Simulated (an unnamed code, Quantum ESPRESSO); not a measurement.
## Optical response of a layer of ZnF2 (model structure)

Wanted: the polarisability per area and the absorbance of a ZnF2 (model structure) sheet. The structure is a model built here, which may or may not match a known phase. The cell is first relaxed with the unnamed code.

Calculated with Quantum ESPRESSO 7.5; DFT, PBE, plane waves with norm-conserving potentials (PseudoDojo), scalar-relativistic, independent-particle optical response without local fields and without the non-local commutator.

## 1. Starting point

The cell holds 3 atoms: 1 Zn and 2 F. Cell: a = 2.781 Å, b = 2.781 Å, c = 27.809 Å, α = 90.0°, β = 90.0°, γ = 90.0°. All Cl replaced by F in a single layer of ZnCl2. Vacuum lies along c. The height across the vacuum is the one that the program set for its solve, not the one typed.

Coordinates:

```cif
data_structure
_symmetry_space_group_name_H-M 'P 1'
_symmetry_Int_Tables_number 1
_cell_length_a 2.7807
_cell_length_b 2.7807
_cell_length_c 27.8094
_cell_angle_alpha 90.000
_cell_angle_beta 90.000
_cell_angle_gamma 90.000
_cell_volume 215.03
loop_
_atom_site_label
_atom_site_type_symbol
_atom_site_fract_x
_atom_site_fract_y
_atom_site_fract_z
_atom_site_occupancy
Zn1 Zn 0.00000 0.00000 0.33563 1
F2 F 0.50000 0.00000 0.37168 1
F3 F 0.00000 0.50000 0.29959 1
```

## 2. Relaxation

The structure was built or cut out here, so it is relaxed before any spectrum is computed.

This step: DFT, PBE, plane-wave PAW, default files, scalar-relativistic, relaxation (unnamed code).

Contents of input.yaml:

```yaml
crystal:
  lattice:
    - [2.78067485, 0.0, 0.0]
    - [0.0, 2.78067485, 0.0]
    - [0.0, 0.0, 18.6675]
  atoms:
    - { symbol: Zn, position: [0.0, 0.0, 0.5] }
    - { symbol: F, position: [0.5, 0.0, 0.55369536] }
    - { symbol: F, position: [0.0, 0.5, 0.44630464] }
  periodic: [true, true, false]
kpoints:
  mp_grid: { grid: [8, 8, 1] }
scf:
  occupations: { method: fermi_dirac, width: 0.05 }
hamiltonian:
  xc: pbe
output:
  forces: true
  stress: true
relax:
  f_tol: 0.02
  max_steps: 50
  cell: {}
```

Launch:

```bash
$ dft run input.yaml --threads 4 --pin off --max-ram 8192MiB --backend cpu --events-out ev --progress --plain --runs-dir out
```

Numbers of over 12 decimals in the logs are rounded to 6 here.

The program printed:

```text
Warning: crystal.periodic: the lattice vector that does not repeat stood 0.000° off the slab's normal, 18.668 Å along it as the deck builds it. The run solves the slab on a vector along the normal, 27.809 Å long, with every atom where it was (on the deck's vector they left 16.66 Å outside them, and the widest stretch free of ions among them is 1.00 Å). A fractional position that the run reports is one of the run's ce [...]
crystal.periodic: the lattice vector that does not repeat stood 0.000° off the slab's normal, 18.668 Å along it as the deck builds it. The run solves the slab on a vector along the normal, 27.809 Å long, with every atom where it was (on the deck's vector they left 16.66 Å outside them, and the widest stretch free of ions among them is 1.00 Å). A fractional position that the run reports is one of the run's cell, which [...]
Engine: dft, aarch64-unknown-linux-gnu
Pseudopotentials: kind: paw
Pseudopotential: Zn, paw, valence charge 12, recommended cutoff 420 eV (normal), Zn.paw
Pseudopotential: F, paw, valence charge 7, recommended cutoff 420 eV (normal), F.paw
Functional definition: PBE
  parameter kappa = 0.804
  parameter beta = 0.066725
  exchange = pbe_x(kappa = kappa, mu = beta*pi^2/3)
  correlation = pbe_c(beta = beta)
Crystal: 3 atoms, lattice volume = 215.027 Å³
Basis set: ecut = 420 eV, 4273 PW (Γ), exchange–correlation on 40×40×384 points (8 copies of the dense FFT grid, shifted against one another)
Bands: 17, of which v1, the nominal top of the filled ones, is band 13 counted from 1 (12 counted from 0)
Symmetry: 8 space group operations
Space group: P-4m2 (ITA 115), of the structure as read, at distance tolerance 6.0e-5 Å
k-points: 15 of 64
Non-local potential: Zn, projectors of the file, l = 0: 2, l = 1: 2, l = 2: 3, l = 3: 1
Non-local potential: F, projectors of the file, l = 0: 2, l = 1: 2, l = 2: 1
PAW form: soft (Blöchl's): semilocal exchange-correlation on the pseudo side does not see the compensation charge
PAW one-centre angular grid: Zn, 590 points (default); XC on 64 Gauss nodes
PAW one-centre angular grid: F, 110 points (default); XC on 64 Gauss nodes
Initial density: superposition of atomic densities (neutral atoms: chi_scale 0, normalization atom), corrected by the library's trained network
Initial wavefunctions: pseudopotential atomic-orbital guess
Functional: x = pbe(κ = 0.804, μ = 0.219515), c = pbe(β = 0.066725)
SCF iter   1: F=—  HF=-4934.534027 eV  |F-HF|=—  |Δ(HF+E_count)|=         —  Δρ=1.28e-3  dr2=4.79e-3  ethr=1.77e-3  ⟨swp⟩=9.9  Hψ=1980  notcnv=0
preconditioner: auto → none  [insulator: Δε(μ)=4.426 eV  Ē_g=16.469 eV  σ=0.050 eV  W_gap=1.00  n_scr=16 (ndim 8)  ℏωp=12.9 eV  f_vac=0.831  D(μ)=0.00/eV (n_scr^D=0)  ε∞_Penn≈1.6]
SCF iter   2: F=—  HF=-4934.534828 eV  |F-HF|=—  |Δ(HF+E_count)|=   8.01e-4  Δρ=7.91e-4  dr2=9.67e-4  ethr=1.84e-5  ⟨swp⟩=3.5  Hψ=801  notcnv=0
SCF iter   3: F=—  HF=-4934.535595 eV  |F-HF|=—  |Δ(HF+E_count)|=   7.66e-4  Δρ=3.47e-4  dr2=2.16e-4  ethr=3.72e-6  ⟨swp⟩=2.4  Hψ=507  notcnv=0
SCF iter   4: F=—  HF=-4934.536183 eV  |F-HF|=—  |Δ(HF+E_count)|=   5.88e-4  Δρ=8.90e-5  dr2=1.42e-5  ethr=8.32e-7  ⟨swp⟩=4.0  Hψ=656  notcnv=0
SCF iter   5: F=—  HF=-4934.536080 eV  |F-HF|=—  |Δ(HF+E_count)|=   1.03e-4  Δρ=3.56e-5  dr2=1.56e-6  ethr=5.46e-8  ⟨swp⟩=3.3  Hψ=663  notcnv=0
SCF iter   6: F=-4934.536081 eV  HF=-4934.536081 eV  |F-HF|=7.87e-8  |Δ(HF+E_count)|=   1.15e-6  Δρ=7.46e-6  dr2=6.53e-8  ethr=3.85e-10  ⟨swp⟩=5.3  Hψ=1542  notcnv=0
SCF 1 converged in 6 iterations: F = -4934.536081 eV  dr2 = 6.53e-8
  greatest PAW one-centre occupation: 0.991 electrons in one spin orbital (limit 2), on the Zn atom at site 0 (counted from 0), in its partial waves of l = 2
relax step   1: F+E_penalty+E_count = -4934.53608118 eV  Δ(F+E_penalty+E_count) = +0.000e0 eV  max|allowed force component| = 5.294e0 eV/Å  Δτ_max = 0.0000 Å  P = +27.765 N/m  Ω = 215.027 Å³  fix = [c, alpha, beta]  reactions: c +0.000 N/m  (6 SCF iters, dr2 threshold 1.00e-7 eV, accepted)
Crystal: 3 atoms, lattice volume = 236.500 Å³
Basis set: ecut = 420 eV, 4561 PW (Γ), exchange–correlation on 40×40×384 points (8 copies of the dense FFT grid, shifted against one another)
Initial density: handed on by an earlier stage of this run
Initial wavefunctions: those handed on with the density
iter 1 solved again at ethr=3.21e-4 eV; its pass at ethr=3.10e-3 eV (dr2=8.35e-2 eV) is discarded
SCF iter   1: F=—  HF=-4935.818428 eV  |F-HF|=—  |Δ(HF+E_count)|=         —  Δρ=7.61e-3  dr2=8.23e-2  ethr=3.21e-4  ⟨swp⟩=2.4  Hψ=2034  notcnv=0
preconditioner: auto → none  [insulator: Δε(μ)=4.274 eV  Ē_g=15.552 eV  σ=0.050 eV  W_gap=1.00  n_scr=16 (ndim 8)  ℏωp=12.3 eV  f_vac=0.832  D(μ)=0.00/eV (n_scr^D=0)  ε∞_Penn≈1.6]
SCF iter   2: F=—  HF=-4935.795410 eV  |F-HF|=—  |Δ(HF+E_count)|=   2.30e-2  Δρ=3.11e-3  dr2=1.11e-2  ethr=3.17e-4  ⟨swp⟩=3.3  Hψ=579  notcnv=0
SCF iter   3: F=—  HF=-4935.792603 eV  |F-HF|=—  |Δ(HF+E_count)|=   2.81e-3  Δρ=8.74e-4  dr2=6.77e-4  ethr=4.28e-5  ⟨swp⟩=2.3  Hψ=500  notcnv=0
SCF iter   4: F=—  HF=-4935.793101 eV  |F-HF|=—  |Δ(HF+E_count)|=   4.98e-4  Δρ=3.55e-4  dr2=1.62e-4  ethr=2.60e-6  ⟨swp⟩=3.3  Hψ=571  notcnv=0
SCF iter   5: F=—  HF=-4935.793011 eV  |F-HF|=—  |Δ(HF+E_count)|=   9.00e-5  Δρ=1.07e-4  dr2=1.22e-5  ethr=6.21e-7  ⟨swp⟩=2.1  Hψ=430  notcnv=0
SCF iter   6: F=—  HF=-4935.793021 eV  |F-HF|=—  |Δ(HF+E_count)|=   9.72e-6  Δρ=1.88e-5  dr2=4.95e-7  ethr=4.69e-8  ⟨swp⟩=3.1  Hψ=518  notcnv=0
SCF iter   7: F=-4935.793021 eV  HF=-4935.793021 eV  |F-HF|=2.32e-8  |Δ(HF+E_count)|=   5.72e-7  Δρ=4.79e-6  dr2=2.42e-8  ethr=1.15e-9  ⟨swp⟩=5.9  Hψ=1207  notcnv=0
SCF 2 converged in 7 iterations: F = -4935.793021 eV  dr2 = 2.42e-8
  greatest PAW one-centre occupation: 0.990 electrons in one spin orbital (limit 2), on the Zn atom at site 0 (counted from 0), in its partial waves of l = 2
relax step   2: F+E_penalty+E_count = -4935.79302118 eV  Δ(F+E_penalty+E_count) = -1.257e0 eV  max|allowed force component| = 2.529e0 eV/Å  Δτ_max = 0.0394 Å  P = +13.555 N/m  Ω = 236.500 Å³  energy of the carried Pulay correction = -1.565e-2 eV  fix = [c, alpha, beta]  reactions: c +0.000 N/m  (7 SCF iters, dr2 threshold 3.00e-7 eV, accepted)
Crystal: 3 atoms, lattice volume = 259.000 Å³
Basis set: ecut = 420 eV, 4997 PW (Γ), exchange–correlation on 40×40×384 points (8 copies of the dense FFT grid, shifted against one another)
iter 1 solved again at ethr=2.17e-4 eV; its pass at ethr=3.10e-3 eV (dr2=5.65e-2 eV) is discarded
[...]
relax step   5: F+E_penalty+E_count = -4936.35771716 eV  Δ(F+E_penalty+E_count) = -3.816e-3 eV  max|allowed force component| = 7.450e-2 eV/Å  Δτ_max = 0.0134 Å  P = -0.050 N/m  Ω = 267.868 Å³  energy of the carried Pulay correction = -3.602e-2 eV  fix = [c, alpha, beta]  reactions: c -0.000 N/m  (6 SCF iters, dr2 threshold 3.00e-7 eV, accepted)
relax step   6: F+E_penalty+E_count = -4936.35973607 eV  Δ(F+E_penalty+E_count) = -2.019e-3 eV  max|allowed force component| = 3.433e-3 eV/Å  Δτ_max = 0.0125 Å  P = +0.001 N/m  Ω = 266.301 Å³  energy of the carried Pulay correction = -3.506e-2 eV  fix = [c, alpha, beta]  reactions: c +0.000 N/m  (5 SCF iters, dr2 threshold 3.00e-7 eV, accepted)
relax step   7: F+E_penalty+E_count = -4936.53285574 eV  Δ(F+E_penalty+E_count) = -1.731e-1 eV  max|allowed force component| = 3.650e-2 eV/Å  Δτ_max = 0.0000 Å  P = +3.171 N/m  Ω = 266.301 Å³  fix = [c, alpha, beta]  reactions: c +0.000 N/m  stress off target by 3.17e0 N/m on what of the cell is left free  SCF on the basis re-selected at this cell (its energy is not comparable with the rows above)  (9 SCF iters)
relax step   8: F+E_penalty+E_count = -4936.61234004 eV  Δ(F+E_penalty+E_count) = -7.948e-2 eV  max|allowed force component| = 4.540e-2 eV/Å  Δτ_max = 0.0521 Å  P = +1.653 N/m  Ω = 283.825 Å³  energy of the carried Pulay correction = -1.559e-2 eV  fix = [c, alpha, beta]  reactions: c +0.000 N/m  (6 SCF iters, dr2 threshold 3.00e-7 eV, accepted)
relax step   9: F+E_penalty+E_count = -4936.62563361 eV  Δ(F+E_penalty+E_count) = -1.329e-2 eV  max|allowed force component| = 7.548e-2 eV/Å  Δτ_max = 0.0848 Å  P = -0.431 N/m  Ω = 308.424 Å³  energy of the carried Pulay correction = -5.040e-2 eV  fix = [c, alpha, beta]  reactions: c -0.000 N/m  (7 SCF iters, dr2 threshold 3.00e-7 eV, accepted)
relax step  10: F+E_penalty+E_count = -4936.63044156 eV  Δ(F+E_penalty+E_count) = -4.808e-3 eV  max|allowed force component| = 1.785e-2 eV/Å  Δτ_max = 0.0018 Å  P = +0.001 N/m  Ω = 305.867 Å³  energy of the carried Pulay correction = -4.666e-2 eV  fix = [c, alpha, beta]  reactions: c +0.000 N/m  (5 SCF iters, dr2 threshold 3.00e-7 eV, accepted)
relax step  11: F+E_penalty+E_count = -4936.69647056 eV  Δ(F+E_penalty+E_count) = -6.603e-2 eV  max|allowed force component| = 1.444e-3 eV/Å  Δτ_max = 0.0000 Å  P = +0.762 N/m  Ω = 305.867 Å³  fix = [c, alpha, beta]  reactions: c +0.000 N/m  stress off target by 7.62e-1 N/m on what of the cell is left free  SCF on the basis re-selected at this cell (its energy is not comparable with the rows above)  (8 SCF iters)
relax step  12: F+E_penalty+E_count = -4936.70131270 eV  Δ(F+E_penalty+E_count) = -4.842e-3 eV  max|allowed force component| = 1.337e-4 eV/Å  Δτ_max = 0.0344 Å  P = +0.298 N/m  Ω = 315.085 Å³  energy of the carried Pulay correction = -6.148e-3 eV  fix = [c, alpha, beta]  reactions: c +0.000 N/m  (6 SCF iters, dr2 threshold 3.00e-7 eV, accepted)
relax step  13: F+E_penalty+E_count = -4936.69879183 eV  Δ(F+E_penalty+E_count) = +2.521e-3 eV  max|allowed force component| = 3.594e-3 eV/Å  Δτ_max = 0.0208 Å  P = +0.007 N/m  Ω = 320.705 Å³  energy of the carried Pulay correction = -1.067e-2 eV  fix = [c, alpha, beta]  reactions: c +0.000 N/m  (6 SCF iters, dr2 threshold 1.54e-7 eV, accepted)
relax step  14: F+E_penalty+E_count = -4936.71056985 eV  Δ(F+E_penalty+E_count) = -1.178e-2 eV  max|allowed force component| = 5.555e-4 eV/Å  Δτ_max = 0.0000 Å  P = +0.093 N/m  Ω = 320.705 Å³  fix = [c, alpha, beta]  reactions: c +0.000 N/m  stress off target by 9.28e-2 N/m on what of the cell is left free  SCF on the basis re-selected at this cell (its energy is not comparable with the rows above)  (7 SCF iters)
relax step  15: F+E_penalty+E_count = -4936.70970219 eV  Δ(F+E_penalty+E_count) = +8.677e-4 eV  max|allowed force component| = 8.633e-4 eV/Å  Δτ_max = 0.0071 Å  P = +0.006 N/m  Ω = 322.592 Å³  energy of the carried Pulay correction = -1.086e-3 eV  fix = [c, alpha, beta]  reactions: c +0.000 N/m  (6 SCF iters, dr2 threshold 1.49e-8 eV, accepted)
iter 1 solved again at ethr=3.94e-7 eV; its pass at ethr=3.10e-3 eV (dr2=1.03e-4 eV) is discarded
SCF iter   1: F=—  HF=-4936.709484 eV  |F-HF|=—  |Δ(HF+E_count)|=         —  Δρ=5.77e-5  dr2=5.22e-7  ethr=3.94e-7  ⟨swp⟩=4.3  Hψ=2649  notcnv=0
preconditioner: auto → none  [insulator: Δε(μ)=4.454 eV  Ē_g=14.222 eV  σ=0.050 eV  W_gap=1.00  n_scr=14 (ndim 8)  ℏωp=10.5 eV  f_vac=0.841  D(μ)=0.00/eV (n_scr^D=0)  ε∞_Penn≈1.5]
SCF iter   2: F=—  HF=-4936.710299 eV  |F-HF|=—  |Δ(HF+E_count)|=   8.15e-4  Δρ=2.89e-5  dr2=2.66e-7  ethr=2.01e-9  ⟨swp⟩=3.1  Hψ=598  notcnv=0
SCF iter   3: F=—  HF=-4936.710632 eV  |F-HF|=—  |Δ(HF+E_count)|=   3.33e-4  Δρ=1.39e-5  dr2=5.16e-8  ethr=1.02e-9  ⟨swp⟩=2.0  Hψ=420  notcnv=0
SCF iter   4: F=—  HF=-4936.710806 eV  |F-HF|=—  |Δ(HF+E_count)|=   1.74e-4  Δρ=9.40e-7  dr2=4.99e-10  ethr=1.98e-10  ⟨swp⟩=2.7  Hψ=542  notcnv=0
SCF iter   5: F=—  HF=-4936.710809 eV  |F-HF|=—  |Δ(HF+E_count)|=   2.93e-6  Δρ=4.09e-7  dr2=1.51e-10  ethr=1.92e-12  ⟨swp⟩=3.3  Hψ=591  notcnv=0
SCF iter   6: F=-4936.710810 eV  HF=-4936.710810 eV  |F-HF|=1.35e-7  |Δ(HF+E_count)|=   8.07e-7  Δρ=9.44e-8  dr2=8.89e-12  ethr=1.00e-12  ⟨swp⟩=5.9  Hψ=1622  notcnv=0
SCF 16 converged in 6 iterations: F = -4936.710810 eV  dr2 = 8.89e-12
relax step  16: F+E_penalty+E_count = -4936.71081003 eV  Δ(F+E_penalty+E_count) = -1.108e-3 eV  max|allowed force component| = 6.079e-4 eV/Å  Δτ_max = 0.0000 Å  P = +0.014 N/m  Ω = 322.592 Å³  fix = [c, alpha, beta]  reactions: c +0.000 N/m  stress off target by 1.36e-2 N/m on what of the cell is left free  SCF on the basis re-selected at this cell (its energy is not comparable with the rows above)  (6 SCF iters)
basis re-selected at this cell: Δ(F+E_penalty+E_count) = -1.108e-3 eV, ΔP = +0.008 N/m vs the last step (what re-selecting the basis moved, of the pressure what is left beyond the Pulay correction that the steps carried, after the strain that the cell walked since its last selection, with what the two solves' SCF thresholds leave and, on support functions, any second-order correction that the steps lacked; it is no m [...]
SCF converged after 6 iterations
Free energy (F): -4936.710810 eV
Harris-Foulkes:  -4936.710810 eV  (|F-HF|=1.35e-7)
Internal energy: -4936.710810 eV  (E = F + TS)
E sigma→0 (E₀):  -4936.710810 eV
Fermi energy:    -6.435438 eV
--- Per-component energies (eV) ---
  E_band       = -359.010345
  E_kinetic    = 541.361784
  E_local      = -35102.515474  (includes V_loc(G=0)·N_el)
  E_nonlocal   = 769.928449
  E_hartree    = 17113.385654
  E_xc         = -293.699487
  E_vxc        = -252.500796  (∫ρ·V_xc dr)
  E_paw        = -2236.622457  (= ΣΔE_a)
  E_vpaw       = -542.059389  (= ΣTr[D̂ρ^β])
  E_aug_tail   = 0.003805  (compensation charges beyond the density's cutoff)
  E_ewald      = 14271.446916
  E_smearing   = -0.000000  (= −TS)
  E_closure    = -0.000000  (closes the sum)
  Σ components = -4936.710810   (vs F -4936.710810, Δ=0.00e0)
--- Forces (eV/Å), atoms counted from 1 ---
  atom   1  Zn     0.00000000     0.00000000     0.00000000
  atom   2  F      0.00000000     0.00000000    -0.00060791
  atom   3  F      0.00000000     0.00000000     0.00060791
  max |Σ_I F_I| component: 3.28e-16 eV/Å
--- 2D stress c σ (N/m, compression-positive) ---
        0.013558       0.000000       0.000000
        0.000000       0.013558       0.000000
        0.000000       0.000000       0.000000
  P = ½ c Tr σ = 0.0136 N/m
--- Relaxed structure (12 steps of the walk, 12 accepted, 4 SCFs on fresh bases) ---
  F+E_penalty+E_count = -4936.71081003 eV   max|allowed force component| = 6.079e-4 eV/Å   (the final SCF, on the basis selected at the relaxed cell)
  cell:  # Å, volume = 322.5915 Å³
    - [3.405888, 0.0, 0]
    - [0.0, 3.405888, 0.0]
    - [0, 0.0, 27.809433]
  atoms:
    - { symbol: Zn, position: [0, 0.0, 0.335633] }
    - { symbol: F, position: [0.500000, 0.0, 0.368630] }
    - { symbol: F, position: [0, 0.500000, 0.302635] }
```

It took 21 s on 4 threads of Arm Neoverse V2, shared host; peak memory 0.57 GiB; 79 s of CPU time.

With the open boundary the program solves in a cell lengthened to 27.8 Å along the normal; volumes below are of that cell.

The steps of the relaxation:

| step | energy less that of the first step (eV) | largest force component (eV/Å) | volume (Å³) |
| --- | --- | --- | --- |
| 1 | 0.0000 | 5.2939 | 215.03 |
| 2 | -1.2569 | 2.5286 | 236.50 |
| 3 | -1.7670 | 0.7668 | 259.00 |
| 4 | -1.8178 | 0.2054 | 268.08 |
| 5 | -1.8216 | 0.0745 | 267.87 |
| 6 | -1.8237 | 0.0034 | 266.30 |
| 7* | -1.9968 | 0.0365 | 266.30 |
| 8 | -2.0763 | 0.0454 | 283.82 |
| 9 | -2.0896 | 0.0755 | 308.42 |
| 10 | -2.0944 | 0.0178 | 305.87 |
| 11* | -2.1604 | 0.0014 | 305.87 |
| 12 | -2.1652 | 0.0001 | 315.08 |
| 13 | -2.1627 | 0.0036 | 320.70 |
| 14* | -2.1745 | 0.0006 | 320.70 |
| 15 | -2.1736 | 0.0009 | 322.59 |
| 16* | -2.1747 | 0.0006 | 322.59 |

Relaxation steps marked * repeat the geometry before them on a plane-wave basis chosen anew for their cell, so energy and pressure can jump there.

The run keeps the 8 symmetry operations that it works with, so distortions that break them were not tested.

| cell as run | before | after | change |
| --- | --- | --- | --- |
| a (Å) | 2.781 | 3.406 | +22.5 % |
| b (Å) | 2.781 | 3.406 | +22.5 % |

The atoms that moved most (Å, along periodic axes as changes of fractional coordinates times the final cell, across vacuum about the mean position):

| atom | dx | dy | dz | length |
| --- | --- | --- | --- | --- |
| F3 | 0.000 | 0.000 | 0.085 | 0.085 |
| F2 | 0.000 | 0.000 | -0.085 | 0.085 |

Final coordinates:

```xyz
3
Lattice="3.4059 0.0000 0.0000 0.0000 3.4059 0.0000 0.0000 0.0000 27.8094" Properties=species:S:1:pos:R:3
Zn    0.0000    0.0000    9.3337
F     1.7029    0.0000   10.2514
F     0.0000    1.7029    8.4161
```

The relaxation ends with a largest force component of 6.1e-4 eV/Å.

(Part 1 of 4 ends here.)

[Machine, clock, banner and «Message from routine» lines are left out of the logs.]

[Logs are printed without paths, hosts, clocks, repeated set-up lines and the standing remarks that a program may print on its own settings, such as how far it seeks lower states.]

[Hosts, paths, dates, database ids (printed as entryN), source tags and the programs' standing remarks are cut or masked in the printed files.]
